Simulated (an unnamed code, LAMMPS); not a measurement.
# Glassy 56SiO2-11K2O-15CaO-11ZnO-7TiO2 (mol %) (74 atoms) under strain: runs compared

Aim: relax glassy 56SiO2-11K2O-15CaO-11ZnO-7TiO2 (mol %) (74 atoms), then change its volume and shape to read moduli from the stress.

Computed with the unnamed code: Kohn-Sham DFT, PBE, PAW (set soft_2), plane waves.

### Step 1. The cell as built

The cell holds 74 atoms: 15 Si, 6 K, 4 Ca, 3 Zn, 2 Ti and 44 O. Cell: a = 10.207 Å, b = 10.207 Å, c = 10.207 Å, α = 90.0°, β = 90.0°, γ = 90.0°. 74 atoms (15 Si, 6 K, 4 Ca, 3 Zn, 2 Ti, 44 O) placed at random at 2.74 g/cm³, melted at 4000 K for 10 ps at fixed volume with the Morse and Coulomb pair potential with partial charges (Pedone, Malavasi, Menziani, Cormack and Segre, J. Phys. Chem. B 110, 11780 (2006)). Quenched from 4000 K to 300 K at 20 K/ps and fixed volume, held 10 ps at zero pressure.

Limits known from the start: The quench rate of 20 K/ps is many orders above laboratory rates, so the cell is likely richer in defects and strain than a real sample. The network of bonds at the start is that of the classical potential that made the cell, and needn't be the one that DFT or experiment would give. The Brillouin zone is sampled at Γ only.

### Step 2. The reference run

The reference is a single point at the end of the relaxation.

Every strained cell starts from the geometry of this run, and its atoms are relaxed with the cell held.

Its input, with most atom lines left out:

```yaml
crystal:
  lattice:
    - [10.32883, 0.06288, -0.00295]
    - [0.06288, 10.28839, -0.09076]
    - [-0.00295, -0.09076, 10.0805]
  atoms:
    - { symbol: Si, position: [0.43591, 0.73146, 0.3543] }
    - { symbol: Si, position: [0.15238, 0.65962, 0.32284] }
    - { symbol: Si, position: [0.46373, 0.13031, 0.50447] }
    - { symbol: Si, position: [0.99128, 0.11392, 0.63156] }
    - { symbol: Si, position: [0.15506, 0.26588, 0.8414] }
    - { symbol: Si, position: [0.73, 0.73783, 0.67993] }
    - { symbol: Si, position: [0.83985, 0.48027, 0.04246] }
    [... atom lines 8 to 74 left out ...]
kpoints:
  mp_grid: { grid: [1, 1, 1] }
hamiltonian:
  xc: pbe
scf:
  occupations: { method: gaussian, width: 0.05 }
output:
  forces: true
  stress: true
  populations: true
  dos:
    method: { smearing: { sigma: 0.08 } }
    de: 0.1
    projected: { site_lists: { Ca: [Ca], K: [K], O: [O], Si: [Si], Ti: [Ti] } }
  eigenvalues: true
  write_density: true
  write_potential: true
  volumetric_format: npy
```

- free energy per atom: -892.3946 eV/atom
- r.m.s. force component: 0.00782 eV/Å
- pressure: -0.01564 GPa

Filled and empty levels are parted by 2.57 eV (at Γ alone); a semilocal functional tends to put such gaps too low. In a disordered cell it changes from sample to sample, and tail or defect levels can set it.

### Step 3. The runs

Each row is one run, on 4 threads of Arm Neoverse V1, shared host. The free energy is the program's total, comparable only between runs with the same functional, potentials and atoms.

| run | atoms | outcome | ionic steps, all passes | free energy (eV) | time | host memory (GiB) |
| --- | --- | --- | --- | --- | --- | --- |
| Single point at the start | 74 | converged | - | -66030.876 | 11 s | 1.4 |
| Cell and atoms relaxed | 74 | converged | 16 | -66037.200 | 3.2 min | 1.4 |
| Single point at the relaxed geometry | 74 | converged | - | -66037.200 | 19 s | 1.4 |
| Volume -3 % | 74 | converged | 15 | -66037.165 | 3.3 min | 1.4 |
| Volume +3 % | 74 | converged | 9 | -66037.042 | 2 min | 1.4 |
| Volume -6 % | 74 | converged | 14 | -66036.694 | 2.9 min | 1.4 |
| Volume +6 % | 74 | converged | 14 | -66036.587 | 3 min | 1.5 |
| Volume -10 % | 74 | converged | 16 | -66035.402 | 3.1 min | 1.3 |
| Stretched by 1 % along x | 74 | converged | 5 | -66037.168 | 63 s | 1.4 |
| Compressed by 1 % along x | 74 | converged | 6 | -66037.161 | 76 s | 1.4 |
| Sheared by 2 % in xy | 74 | converged | 5 | -66037.152 | 62 s | 1.4 |

In some runs the program notes that the SCF threshold is loose for the stress.

### Step 4. Pressure against volume

Atoms are relaxed at each volume, in the scaled cell.

| volume change (%) | volume (Å³/atom) | energy change (meV/atom) | pressure (GPa) | largest move on relaxing (Å) | bonds | gap (eV) |
| --- | --- | --- | --- | --- | --- | --- |
| -10 | 13.027 | 24.30 | 6.35 | 0.56 | 156 | 2.91 |
| -6 | 13.606 | 6.84 | 3.44 | 0.62 | 153 | 2.82 |
| -3 | 14.040 | 0.48 | 1.36 | 0.66 | 149 | 2.72 |
| +0 | 14.474 | 0.00 | -0.02 | - | 146 | 2.57 |
| +3 | 14.909 | 2.14 | -1.59 | 0.10 | 145 | 2.54 |
| +6 | 15.343 | 8.28 | -3.06 | 0.33 | 145 | 2.49 |

### Step 5. Uniaxial strain and shear

Stress (GPa, compression positive) less that of the relaxed cell, atoms relaxed:

| strain | xx | yy | zz | xy | energy change (meV/atom) |
| --- | --- | --- | --- | --- | --- |
| stretched by 1 % along x | -1.080 | -0.444 | -0.452 | -0.007 | 0.44 |
| compressed by 1 % along x | 1.097 | 0.454 | 0.448 | 0.000 | 0.53 |
| sheared by 2 % in xy | 0.018 | 0.043 | 0.005 | -0.693 | 0.66 |

### Step 6. Outcome

The bulk modulus, from the slope of pressure against ln V over the three points nearest the relaxed volume, is 49.2 GPa; between neighbouring points the slope runs 67, 66, 45, 53 and 51 GPa from the smallest volume up, without a steady fall, so no pressure derivative is given. The count of bonds runs from 145 to 156 over the series, so at some points contacts cross the cutoffs. At -10 %, -6 % and -3 % some atom moved by over 0.5 Å on relaxing, so those points may sit in another local minimum. The curvature of the energy over the same three points gives 32.2 GPa instead, so stress and energy disagree and the modulus is uncertain by that much. The gap goes from 2.91 eV at the smallest volume to 2.49 eV at the largest, -2.7 eV per unit of ln V by a straight line, on the run's k-points. In the Cartesian axes of the cell, finite differences give C11 = 109, C12 = 44.9, C13 = 45.0 and C66 = 34.6 GPa (the shear of 2 % is the engineering strain, εxy = 0.01). The mean of C11, C12 and C13, which equals the bulk modulus in a cubic or isotropic solid, is 66.3 GPa: it lies 35 % over the bulk modulus from the volumes. For an isotropic solid C66 would equal (C11 − C12)/2 = 32.0 GPa; so small a sample needn't be isotropic, and C66 rests on one shear. With the bulk modulus and C66 as K and G, Young's modulus would be about 84 GPa and Poisson's ratio 0.21.

**Limits.** Strains are finite and relaxations stop at the force tolerance of the input, which can leave moduli too stiff; they are those of a static cell at zero temperature. Volumes are changed with the cell's shape held, so in an anisotropic solid the modulus lies over the one under free hydrostatic load. The program notes that the SCF threshold of the relaxations is loose for the stress.

The DFT runs together took 21 min of wall time.

[Logs are printed without paths, hosts, clocks, repeated set-up lines and the standing remarks that a program may print on its own settings, such as how far it seeks lower states.]

[Hosts, paths, dates, database ids (printed as entryN), source tags and the programs' standing remarks are cut or masked in the printed files.]
